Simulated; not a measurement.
**GdGa3Cu: parallel and opposed starts**

Aim: find out whether GdGa3Cu carries moments, and which collinear order costs least.

Main program and level: unnamed code; LDA with U = 6 eV on Gd f; plane-wave spin-polarised DFT, collinear, default PAW files, self-consistent single point.

In doubt: couplings from runs with rigid moments are approximate, which bears on exchange couplings and what follows from them.

## (1) The structure

It takes space group I4mm (No. 107, tetragonal). The conventional cell has a = 4.119 Å, b = 4.119 Å, c = 10.533 Å, α = 90.00°, β = 90.00°, γ = 90.00°. Nearest to Gd lie 4 Cu at 3.10 Å and 12 Ga at 3.17 to 3.34 Å. Nearest to Ga lie 6 Ga at 2.48 to 2.91 Å and 2 Cu at 2.58 Å and 4 Gd at 3.34 Å. Nearest to Ga lie 1 Cu at 2.34 Å and 4 Ga at 2.48 Å and 4 Gd at 3.17 Å. Cu has 5 Ga at 2.34 to 2.58 Å and 4 Gd at 3.10 Å nearest. Farther neighbours are not listed.

## (2) Order 1, typed as ferro +

The first start has every moment pointing the same way.

Input file input.yaml:

```yaml
crystal:
  lattice:
    - [-2.0595, 2.0595, 5.26635]
    - [2.0595, -2.0595, 5.26635]
    - [2.0595, 2.0595, -5.26635]
  atoms:
    - { symbol: Gd, position: [0.116088, 0.116088, 0.0], spin: 7.0 }
    - { symbol: Ga, position: [0.86627, 0.36627, 0.5] }
    - { symbol: Ga, position: [0.36627, 0.86627, 0.5] }
    - { symbol: Ga, position: [0.7359, 0.7359, 0.0] }
    - { symbol: Cu, position: [0.5141, 0.5141, 0.0] }
magnetization:
  spin_polarized: true
kpoints:
  mp_grid: { grid: [14, 14, 14] }
hamiltonian:
  xc: lda
  hubbard:
    sites: [{ species: Gd, l: f, u_eff: 6.0 }]
    projectors: ortho-atomic
scf:
  occupations: { method: fermi_dirac, width: 0.1 }
  lower_state_search: "off"
checkpoint:
  write: ground.run
  compress: false
  write_wavefunctions: false
  write_every: 100000
```

Run with:

```console
$ dft run input.yaml --threads 4 --pin off --max-ram 8192MiB --backend cpu --events-out ev --progress --plain --runs-dir out
```

Numbers of over 12 decimals in the logs are rounded to 6 here.

What it wrote:

```text
basis.fft_grid_basis auto: the FFT boxes are laid along the combinations [[1, 0, 1], [0, 1, 1], [0, 0, 1]] of the cell's own vectors, 4.119, 4.119 and 6.018 Å long. The dense box has 30×30×45 points. Along the cell's own vectors, as sized, it would have 45×45×45, 2.25 times as many. Of the 8 symmetry operations that the crystal satisfies within crystal.symmetry.tolerance (time reversal apart; of a slab, those that ke [...]
Engine: dft, x86_64-unknown-linux-gnu
Pseudopotentials: kind: paw
Pseudopotential: Gd, paw, valence charge 18, recommended cutoff 420 eV (normal), Gd.paw
Pseudopotential: Ga, paw, valence charge 13, recommended cutoff 420 eV (normal), Ga.paw
Pseudopotential: Cu, paw, valence charge 19, recommended cutoff 420 eV (normal), Cu.paw
Functional definition: SPW92
  exchange = slater_x
  correlation = pw_c
Crystal: 5 atoms, lattice volume = 89.350 Å³
Basis set: ecut = 420 eV, 1709 PW (Γ), FFT grids on a1+a3, a2+a3, a3
Bands: 50, of which v1, the nominal top of the filled ones, is band 38 counted from 1 (37 counted from 0)
Symmetry: 8 space group operations
Space group: I4mm (ITA 107), of the structure as read, at distance tolerance 4.5e-5 Å
Magnetic group: BNS 107.227 (UNI 887), of the structure as read, at distance tolerance 4.5e-5 Å
k-points: 244 of 2744 (time reversal used)
Non-local potential: Gd, projectors of the file, l = 0: 3, l = 1: 2, l = 2: 2, l = 3: 3
Non-local potential: Ga, projectors of the file, l = 0: 2, l = 1: 2, l = 2: 3, l = 3: 1
Non-local potential: Cu, projectors of the file, l = 0: 3, l = 1: 2, l = 2: 3, l = 3: 1
PAW form: soft (Blöchl's): semilocal exchange-correlation on the pseudo side does not see the compensation charge
PAW frozen core: Gd, regenerated for the run's functional, and the local potential with it (the file was generated under x = pbe(κ = 0.804, μ = 0.219515), c = pbe(β = 0.066725))
PAW frozen core: Ga, regenerated for the run's functional, and the local potential with it (the file was generated under x = pbe(κ = 0.804, μ = 0.219515), c = pbe(β = 0.066725))
PAW frozen core: Cu, regenerated for the run's functional, and the local potential with it (the file was generated under x = pbe(κ = 0.804, μ = 0.219515), c = pbe(β = 0.066725))
PAW one-centre angular grid: Gd, 590 points (default); XC on 64 Gauss nodes
PAW one-centre angular grid: Ga, 590 points (default); XC on 64 Gauss nodes
PAW one-centre angular grid: Cu, 590 points (default); XC on 64 Gauss nodes
Initial density: superposition of atomic densities (chi_scale 0.1, normalization cell, long waves kept (reshape's long-wave potential 0.00 eV rms))
Starting moments: Σ|m| = 7 μB on 1 of 5 sites
Initial wavefunctions: pseudopotential atomic-orbital guess
Functional: x = slater, c = lda
SCF iter   1: F=—  HF=-26810.021210 eV  |F-HF|=—  |Δ(HF+E_count)|=         —  Δρ=2.66e-1 (↑2.66e-1 ↓2.63e-1)  dr2=1.40e2  dr2_m=1.91e1  M=7.405 μB ∫|m|=7.692 μB  β_m=1.00  ethr=3.10e-3  ⟨swp⟩=6.2  Hψ=79869  notcnv=0
preconditioner: auto → Kerker (q_TF=auto, 2.656 Å⁻¹)  [metal: Δε(μ)=0.000 eV  Ē_g=12.666 eV  σ=0.100 eV  W_gap=0.00  n_scr=32 (ndim 8)  ℏωp=31.9 eV  f_vac=0.000  D(μ)=5.54/eV (n_scr^D=52)]
spin=Collinear: Kerker preconditioning applied to the charge; magnetization (m = ρ↑ − ρ↓) channel mixes plain (no charge-response kernel on spin).
SCF iter   2: F=—  HF=-26808.182010 eV  |F-HF|=—  |Δ(HF+E_count)|=    1.84e0  Δρ=1.03e-1 (↑1.03e-1 ↓1.02e-1)  dr2=1.98e1  dr2_m=3.57e-1  M=7.189 μB ∫|m|=7.402 μB  β_m=1.00  ethr=3.10e-3  ⟨swp⟩=4.0  Hψ=83373  notcnv=0  defer=193
SCF iter   3: F=—  HF=-26802.889387 eV  |F-HF|=—  |Δ(HF+E_count)|=    5.29e0  Δρ=3.47e-2 (↑3.39e-2 ↓3.47e-2)  dr2=2.82e0  dr2_m=1.78e-3  M=7.171 μB ∫|m|=7.362 μB  β_m=0.30  ethr=3.10e-3  ⟨swp⟩=3.3  Hψ=64142  notcnv=0  defer=704
SCF iter   4: F=—  HF=-26804.361118 eV  |F-HF|=—  |Δ(HF+E_count)|=    1.47e0  Δρ=2.46e-2 (↑2.46e-2 ↓2.43e-2)  dr2=1.56e0  dr2_m=2.11e-3  M=7.175 μB ∫|m|=7.360 μB  β_m=1.00  ethr=3.10e-3  ⟨swp⟩=3.1  Hψ=56925  notcnv=0  defer=546
SCF iter   5: F=—  HF=-26805.259829 eV  |F-HF|=—  |Δ(HF+E_count)|=   8.99e-1  Δρ=3.00e-2 (↑3.00e-2 ↓2.91e-2)  dr2=2.09e0  dr2_m=9.90e-4  M=7.164 μB ∫|m|=7.322 μB  β_m=0.30  ethr=2.06e-3  ⟨swp⟩=2.4  Hψ=52507  notcnv=0  defer=484
SCF iter   6: F=—  HF=-26805.313196 eV  |F-HF|=—  |Δ(HF+E_count)|=   5.34e-2  Δρ=9.98e-3 (↑9.98e-3 ↓9.42e-3)  dr2=2.82e-1  dr2_m=5.23e-4  M=7.166 μB ∫|m|=7.319 μB  β_m=0.30  ethr=2.06e-3  ⟨swp⟩=2.3  Hψ=38194  notcnv=0  defer=533
Mixer restart at iter 6: flushing history
spin-set hold released at iteration 6 (site moments contracting): the magnetisation degrees of freedom join the quasi-Newton model from the next iteration; the mixer history was flushed
SCF iter   7: F=—  HF=-26805.476370 eV  |F-HF|=—  |Δ(HF+E_count)|=   1.63e-1  Δρ=2.24e-3 (↑2.24e-3 ↓2.24e-3)  dr2=2.84e-2  dr2_m=5.44e-4  M=7.167 μB ∫|m|=7.317 μB  β_m=0.56  ethr=3.72e-4  ⟨swp⟩=2.0  Hψ=35063  notcnv=0  defer=523
SCF iter   8: F=—  HF=-26805.762130 eV  |F-HF|=—  |Δ(HF+E_count)|=   2.86e-1  Δρ=1.51e-2 (↑1.51e-2 ↓1.48e-2)  dr2=5.23e-1  dr2_m=3.80e-4  M=7.165 μB ∫|m|=7.309 μB  β_m=0.43  ethr=3.74e-5  ⟨swp⟩=3.0  Hψ=56199  notcnv=0  defer=525
SCF iter   9: F=—  HF=-26805.649903 eV  |F-HF|=—  |Δ(HF+E_count)|=   1.12e-1  Δρ=1.30e-3 (↑1.20e-3 ↓1.30e-3)  dr2=2.93e-3  dr2_m=2.48e-4  M=7.167 μB ∫|m|=7.311 μB  β_m=0.72  ethr=3.74e-5  ⟨swp⟩=3.0  Hψ=51658  notcnv=0  defer=527
SCF iter  10: F=—  HF=-26805.651187 eV  |F-HF|=—  |Δ(HF+E_count)|=   1.28e-3  Δρ=1.05e-3 (↑9.95e-4 ↓1.05e-3)  dr2=2.32e-3  dr2_m=2.06e-5  M=7.169 μB ∫|m|=7.312 μB  β_m=0.86  ethr=3.86e-6  ⟨swp⟩=2.0  Hψ=30328  notcnv=0  defer=525
SCF iter  11: F=—  HF=-26805.650874 eV  |F-HF|=—  |Δ(HF+E_count)|=   3.13e-4  Δρ=8.49e-5 (↑8.49e-5 ↓8.25e-5)  dr2=3.01e-5  dr2_m=8.65e-7  M=7.170 μB ∫|m|=7.313 μB  β_m=0.80  ethr=3.05e-6  ⟨swp⟩=2.0  Hψ=26988  notcnv=0  defer=525
SCF iter  12: F=—  HF=-26805.650941 eV  |F-HF|=—  |Δ(HF+E_count)|=   6.61e-5  Δρ=1.56e-4 (↑1.56e-4 ↓1.55e-4)  dr2=8.18e-5  dr2_m=8.87e-9  M=7.169 μB ∫|m|=7.313 μB  β_m=0.90  ethr=3.96e-8  ⟨swp⟩=2.0  Hψ=42433  notcnv=0  defer=525
SCF iter  13: F=—  HF=-26805.650937 eV  |F-HF|=—  |Δ(HF+E_count)|=   3.55e-6  Δρ=4.57e-5 (↑4.50e-5 ↓4.57e-5)  dr2=5.38e-6  dr2_m=3.42e-9  M=7.170 μB ∫|m|=7.313 μB  β_m=0.68  ethr=3.96e-8  ⟨swp⟩=2.0  Hψ=38548  notcnv=0  defer=525
SCF iter  14: F=—  HF=-26805.650929 eV  |F-HF|=—  |Δ(HF+E_count)|=   7.86e-6  Δρ=2.79e-5 (↑2.79e-5 ↓2.69e-5)  dr2=1.83e-6  dr2_m=5.21e-8  M=7.170 μB ∫|m|=7.313 μB  β_m=0.84  ethr=7.08e-9  ⟨swp⟩=2.0  Hψ=38526  notcnv=0  defer=525
SCF iter  15: F=-26805.650929 eV  HF=-26805.650929 eV  |F-HF|=7.28e-9  |Δ(HF+E_count)|=   8.36e-9  Δρ=2.77e-6 (↑2.25e-6 ↓2.77e-6)  dr2=2.72e-8  dr2_m=3.80e-10  M=7.170 μB ∫|m|=7.313 μB  ethr=1.32e-10  ⟨swp⟩=8.0  Hψ=84680  notcnv=0
SCF 1 converged in 15 iterations: F = -26805.650929 eV  dr2 = 2.72e-8
  greatest PAW one-centre occupation: 1.000 electrons in one spin orbital (limit 2), on the Cu atom at site 4 (counted from 0), in its partial waves of l = 0
SCF converged after 15 iterations
Magnetization: 7.1696 μB (41.5848 up, 34.4152 down)
Absolute magnetization: 7.3140 μB (∫|ρ↑−ρ↓|, with the PAW one-centre terms)
Spin contamination: 0.0474 ħ² per cell (⟨S²⟩ above its minimum at these occupations)
Per-site moments (μB) at R_I (Å): [(7.101162, 1.280545), (-0.011212, 1.021058), (-0.011212, 1.021058), (-0.012485, 0.963663), (-0.00512959, 0.963663)]
Free energy (F): -26805.650929 eV
Harris-Foulkes:  -26805.650929 eV  (|F-HF|=7.28e-9)
Internal energy: -26805.598554 eV  (E = F + TS)
E sigma→0 (E₀):  -26805.624742 eV
Entropy (-TS):   -0.052375 eV (-10.475 meV/atom)
Fermi energy:    12.955921 eV
--- Per-component energies (eV) ---
  E_band       = -478.100323
  E_kinetic    = 1056.922895
  E_local      = -11971.277728  (includes V_loc(G=0)·N_el)
  E_nonlocal   = 1958.514471
  E_hartree    = 5418.022266
  E_xc         = -531.572747
  E_vxc        = -549.745997  (∫ρ·V_xc dr)
  E_hubbard    = 0.095647  (on-site DFT+U / exact-exchange correction)
  E_vhub       = -20.860719  (the Hubbard potential's part of the band-sum identity)
  E_paw        = -13568.339011  (= ΣΔE_a)
  E_vpaw       = -1787.698203  (= ΣTr[D̂ρ^β])
  E_aug_tail   = -0.000136  (compensation charges beyond the density's cutoff)
  E_ewald      = -9174.878344
  E_core_change = 6.914133  (= ΣΔE_core)
  E_smearing   = -0.052375  (= −TS)
  E_closure    = 0.000000  (closes the sum)
  Σ components = -26805.650929   (vs F -26805.650929, Δ=0.00e0)
Occupation matrices written to <dir>
```

It took 40 s on 4 threads of Intel Xeon Platinum 8559C (Emerald Rapids), shared host; peak memory 1.9 GiB; 2.5 min of CPU time.

Site moment by atom:

| atom | site moment (μB) |
| --- | --- |
| Gd1 | 7.10 |
| Ga2 | -0.01 |
| Ga3 | -0.01 |
| Ga4 | -0.01 |
| Cu5 | -0.01 |

The run ends ferromagnetic, with moments up to 7.10 μB.

## (3) Start 2: antiferro q=(0,0,1/2) +−

Wavevectors q are in fractions of the reciprocal vectors of the first cell as typed.

Opposed moments come next; the k mesh has the same density, so that energies compare.

The cell is doubled to 10 atoms to hold this order.

input.yaml, the sections that differ from step 2:

```yaml
crystal:
  lattice:
    - [-2.0595, 2.0595, 5.26635]
    - [2.0595, -2.0595, 5.26635]
    - [4.119, 4.119, -10.5327]
  atoms:
    - { symbol: Gd, position: [0.116088, 0.116088, 0.0], spin: 7.0 }
    - { symbol: Gd, position: [0.116088, 0.116088, 0.5], spin: -7.0 }
    - { symbol: Ga, position: [0.86627, 0.36627, 0.25] }
    - { symbol: Ga, position: [0.86627, 0.36627, 0.75] }
    - { symbol: Ga, position: [0.36627, 0.86627, 0.25] }
    - { symbol: Ga, position: [0.36627, 0.86627, 0.75] }
    - { symbol: Ga, position: [0.7359, 0.7359, 0.0] }
    - { symbol: Ga, position: [0.7359, 0.7359, 0.5] }
    - { symbol: Cu, position: [0.5141, 0.5141, 0.0] }
    - { symbol: Cu, position: [0.5141, 0.5141, 0.5] }
kpoints:
  mp_grid: { grid: [14, 14, 7] }
# magnetization, hamiltonian, scf, checkpoint: as in step 2
```

What it wrote:

```text
[...]
Crystal: 10 atoms, lattice volume = 178.699 Å³
Basis set: ecut = 420 eV, 3455 PW (Γ), FFT grids on a1+a2+a3, a2, −a1+a2
Bands: 100, of which v1, the nominal top of the filled ones, is band 76 counted from 1 (75 counted from 0)
Symmetry: 4 space group operations
[...]
k-points: 228 of 1372 (time reversal used)
[...]
Starting moments: Σ|m| = 14 μB on 2 of 10 sites
Starting magnetic order: antiferromagnet; a translation exchanges its spin sublattices: spin-degenerate at every k-point
[...]
SCF iter   1: F=—  HF=-53620.199054 eV  |F-HF|=—  |Δ(HF+E_count)|=         —  Δρ=2.64e-1 (↑2.64e-1 ↓2.64e-1)  dr2=2.79e2  dr2_m=3.84e1  M=0.000 μB ∫|m|=15.363 μB  β_m=1.00  ethr=3.10e-3  ⟨swp⟩=5.9  Hψ=75616  notcnv=0  defer=4
[...]
SCF iter  19: F=-53611.304972 eV  HF=-53611.304972 eV  |F-HF|=2.23e-8  |Δ(HF+E_count)|=   3.15e-7  Δρ=1.96e-6 (↑1.96e-6 ↓1.96e-6)  dr2=3.44e-8  dr2_m=6.68e-11  M=0.000 μB ∫|m|=14.605 μB  ethr=6.58e-11  ⟨swp⟩=2.1  Hψ=68221  notcnv=0
SCF 1 converged in 19 iterations: F = -53611.304972 eV  dr2 = 3.44e-8
[...]
SCF converged after 19 iterations
Magnetization: 0.0000 μB (76.0000 up, 76.0000 down)
Absolute magnetization: 14.6105 μB (∫|ρ↑−ρ↓|, with the PAW one-centre terms)
[...]
Per-site moments (μB) at R_I (Å): [(7.107982, 1.280545), (-7.107982, 1.280545), (-5.439043104581097e-16, 1.021058), (4.058266190291508e-16, 1.021058), (3.5754656242600395e-16, 1.021058), (-1.882109545067298e-16, 1.021058), (0.00318519, 0.963663), (-0.00318519, 0.963663), (0.000312634, 0.963663), (-0.000312634, 0.963663)]
Free energy (F): -53611.304972 eV
[...]
Internal energy: -53611.197422 eV  (E = F + TS)
E sigma→0 (E₀):  -53611.251197 eV
Entropy (-TS):   -0.107550 eV (-10.755 meV/atom)
Fermi energy:    12.951677 eV
[...]
Occupation matrices written to <dir>
```

Run time: 2 min. Hardware: 4 threads; peak memory 5.3 GiB.

Site moment by atom:

| atom | site moment (μB) |
| --- | --- |
| Gd1 | 7.11 |
| Gd2 | -7.11 |
| Ga3 | 0.00 |
| Ga4 | 0.00 |
| Ga5 | 0.00 |
| Ga6 | 0.00 |
| Ga7 | 0.00 |
| Ga8 | 0.00 |
| Cu9 | 0.00 |
| Cu10 | 0.00 |

The run ends antiferromagnetic, with moments up to 7.11 μB, 0.311 meV an atom below the first run in free energy.

## (4) Order 3, typed as antiferro q=(0,1/2,0) +−

The density is converged from the given moments; the state reached depends on that start.

The cell is doubled to 10 atoms to hold this order.

This run holds the same structure in another cell (b 6.018 → 12.036 Å, c 12.036 → 6.018 Å).

input.yaml, the sections that differ from step 3:

```yaml
crystal:
  lattice:
    - [-2.0595, 2.0595, 5.26635]
    - [4.119, -4.119, 10.5327]
    - [2.0595, 2.0595, -5.26635]
  atoms:
    - { symbol: Gd, position: [0.116088, 0.058044, 0.0], spin: 7.0 }
    - { symbol: Gd, position: [0.116088, 0.558044, 0.0], spin: -7.0 }
    - { symbol: Ga, position: [0.86627, 0.183135, 0.5] }
    - { symbol: Ga, position: [0.86627, 0.683135, 0.5] }
    - { symbol: Ga, position: [0.36627, 0.433135, 0.5] }
    - { symbol: Ga, position: [0.36627, 0.933135, 0.5] }
    - { symbol: Ga, position: [0.7359, 0.36795, 0.0] }
    - { symbol: Ga, position: [0.7359, 0.86795, 0.0] }
    - { symbol: Cu, position: [0.5141, 0.25705, 0.0] }
    - { symbol: Cu, position: [0.5141, 0.75705, 0.0] }
kpoints:
  mp_grid: { grid: [14, 7, 14] }
# magnetization, hamiltonian, scf, checkpoint: as in step 3
```

What it wrote:

```text
[...]
Crystal: 10 atoms, lattice volume = 178.699 Å³
Basis set: ecut = 420 eV, 3453 PW (Γ), FFT grids on a1+a3, a2+2a3, a3
Bands: 100, of which v1, the nominal top of the filled ones, is band 76 counted from 1 (75 counted from 0)
Symmetry: 2 space group operations
[...]
k-points: 372 of 1372 (time reversal used)
[...]
Free energy (F): -53611.301456 eV
[...]
Internal energy: -53611.194114 eV  (E = F + TS)
E sigma→0 (E₀):  -53611.247785 eV
Entropy (-TS):   -0.107342 eV (-10.734 meV/atom)
Fermi energy:    12.950691 eV
[...]
Occupation matrices written to <dir>
[key lines of the parts left out:]
SCF converged after 21 iterations
Magnetization: 0.0000 μB (76.0000 up, 76.0000 down)
```

The job ended after 5.1 min (4 threads; peak memory 7.3 GiB; 20 min of CPU time).

Site moment by atom:

| atom | site moment (μB) |
| --- | --- |
| Gd1 | 7.10 |
| Gd2 | -7.10 |
| Ga3 | 0.00 |
| Ga4 | 0.00 |
| Ga5 | 0.00 |
| Ga6 | 0.00 |
| Ga7 | 0.00 |
| Ga8 | 0.00 |
| Cu9 | 0.00 |
| Cu10 | 0.00 |

The run ends antiferromagnetic, with moments up to 7.10 μB.

## (5) Run 4 (antiferro q=(1/2,1/2,1/2) +−)

A self-consistent run from these starting moments shows which magnetic state they lead to.

The cell is doubled to 10 atoms to hold this order.

This run holds the same structure in another cell (a 6.018 → 12.036 Å, b 12.036 → 10.533 Å, c 6.018 → 4.119 Å, α 140.0 → 90.0°, β 140.0 → 70.0°, γ 57.9 → 28.9°).

input.yaml, the sections that differ from step 4:

```yaml
crystal:
  lattice:
    - [-4.119, 4.119, 10.5327]
    - [0.0, 0.0, 10.5327]
    - [0.0, 4.119, 0.0]
  atoms:
    - { symbol: Gd, position: [0.0, 0.116088, 0.0], spin: 7.0 }
    - { symbol: Gd, position: [0.5, 0.116088, 0.0], spin: -7.0 }
    - { symbol: Ga, position: [0.0, 0.36627, 0.5] }
    - { symbol: Ga, position: [0.5, 0.36627, 0.5] }
    - { symbol: Ga, position: [0.5, 0.86627, 0.5] }
    - { symbol: Ga, position: [0.0, 0.86627, 0.5] }
    - { symbol: Ga, position: [0.0, 0.7359, 0.0] }
    - { symbol: Ga, position: [0.5, 0.7359, 0.0] }
    - { symbol: Cu, position: [0.0, 0.5141, 0.0] }
    - { symbol: Cu, position: [0.5, 0.5141, 0.0] }
kpoints:
  mp_grid: { grid: [7, 14, 14] }
# magnetization, hamiltonian, scf, checkpoint: as in step 4
```

What it wrote:

```text
[...]
Crystal: 10 atoms, lattice volume = 178.699 Å³
Basis set: ecut = 420 eV, 3475 PW (Γ), FFT grids on a1−a2−a3, a2, a3
Bands: 100, of which v1, the nominal top of the filled ones, is band 76 counted from 1 (75 counted from 0)
[... 1 set-up line left out ...]
[...]
k-points: 144 of 1372 (time reversal used)
[...]
Free energy (F): -53611.308064 eV
[...]
Internal energy: -53611.199996 eV  (E = F + TS)
E sigma→0 (E₀):  -53611.254030 eV
Entropy (-TS):   -0.108068 eV (-10.807 meV/atom)
Fermi energy:    12.947609 eV
[...]
Occupation matrices written to <dir>
[key lines of the parts left out:]
SCF converged after 19 iterations
Magnetization: 0.0000 μB (76.0000 up, 76.0000 down)
```

The job ended after 1.9 min (4 threads; peak memory 3.6 GiB; 7.4 min of CPU time).

The run ends antiferromagnetic, with moments up to 7.11 μB, 0.621 meV an atom below the first run in free energy.

## (6) The states side by side

Lowest of the starts tried; no proof of the ground state. Ranking, by row:

| typed order | final state | order kept | energy over the lowest (meV an atom) | energy (meV a magnetic atom) | largest moment (μB) | net moment (μB a cell) | atoms |
| --- | --- | --- | --- | --- | --- | --- | --- |
| antiferro q=(1/2,1/2,1/2) +- | antiferromagnetic | yes | 0 | 0 | 7.112 | 0 | 10 |
| antiferro q=(0,0,1/2) +- | antiferromagnetic | yes | 0.309 | 1.546 | 7.108 | 0 | 10 |
| ferro + | ferromagnetic | yes | 0.621 | 3.103 | 7.101 | 7.17 | 5 |
| antiferro q=(0,1/2,0) +- | antiferromagnetic | yes | 0.661 | 3.304 | 7.102 | 0 | 10 |

## (7) Do the couplings give these energies?

Couplings from a run on the lowest state (rigid moments), for some of the shells:

| pair | distance (Å) | mean J (meV) | range within the shell (meV) |
| --- | --- | --- | --- |
| Gd–Gd | 4.12 | -0.0945 | 0 |
| Gd–Gd | 5.83 | 0.227 | 0 |
| Gd–Gd | 6.02 | -0.0202 | 0 |
| Gd–Gd | 8.24 | -0.0141 | 0 |
| Gd–Gd | 8.38 | -0.105 | 0 |
| Gd–Gd | 9.21 | 0.0387 | 0 |
| Gd–Gd | 10.20 | 0.0303 | 0 |
| Gd–Gd | 10.53 | -0.0188 | 0 |
| Gd–Gd | 11.31 | 0.0310 | 0 |

With E = −Σ J e·e over ordered pairs, summed pair by pair out to 11.65 Å, the orders cost (meV a magnetic atom):

| typed order | self-consistent | from the couplings |
| --- | --- | --- |
| antiferro q=(1/2,1/2,1/2) +- | 0.0 | 0.0 |
| antiferro q=(0,0,1/2) +- | 1.5 | 2.0 |
| ferro + | 3.1 | 3.2 |
| antiferro q=(0,1/2,0) +- | 3.3 | 3.5 |

## (8) What came out

* lowest state found: antiferromagnetic (typed antiferro q=(1/2,1/2,1/2) +−)
* largest site moment in that state: 7.11 μB
* net moment a cell in that state: 0 μB
* next state: antiferromagnetic, 1.55 meV a magnetic atom higher

**Reading.** Of the runs that finished, the antiferromagnetic state from the start «antiferro q=(1/2,1/2,1/2) +−» lies lowest, with moments up to 7.11 μB, 1.5 meV a magnetic atom below the next, another antiferromagnetic state. The two lowest states lie so close that the mesh, the functional or spin–orbit coupling could swap them. The moments on Gd change by no more than 1 % between the orders, so they keep their size. The couplings rank the orders as the self-consistent runs do; the largest miss is 0.414 meV, on an order at 1.55 meV.

What this leaves open: Only free energies at a smearing of 0.1 eV are compared; with states at the Fermi level the differences shift at zero width. Only the starts of this study were tried; further patterns, canted and longer-period orders are not in the ranking. The cell is a database entry; whether it is the phase that this substance takes at low temperature was not checked, so the results belong to this structure alone. The program's own search for lower states was off in the run that this rests on. The 4f shell is half filled, so it carries no orbital moment to first order.

[Logs and program files are shortened in this print: banners, set-up blocks, solver, clock and traceback lines can be left out without a mark of their own.]

[Logs are printed without paths, hosts, clocks, repeated set-up lines and the standing remarks that a program may print on its own settings, such as how far it seeks lower states.]

[Hosts, paths, dates, database ids (printed as entryN), source tags and the programs' standing remarks are cut or masked in the printed files.]

[Where a cell is said to come from a database of computed structures, the database is the Materials Project.]
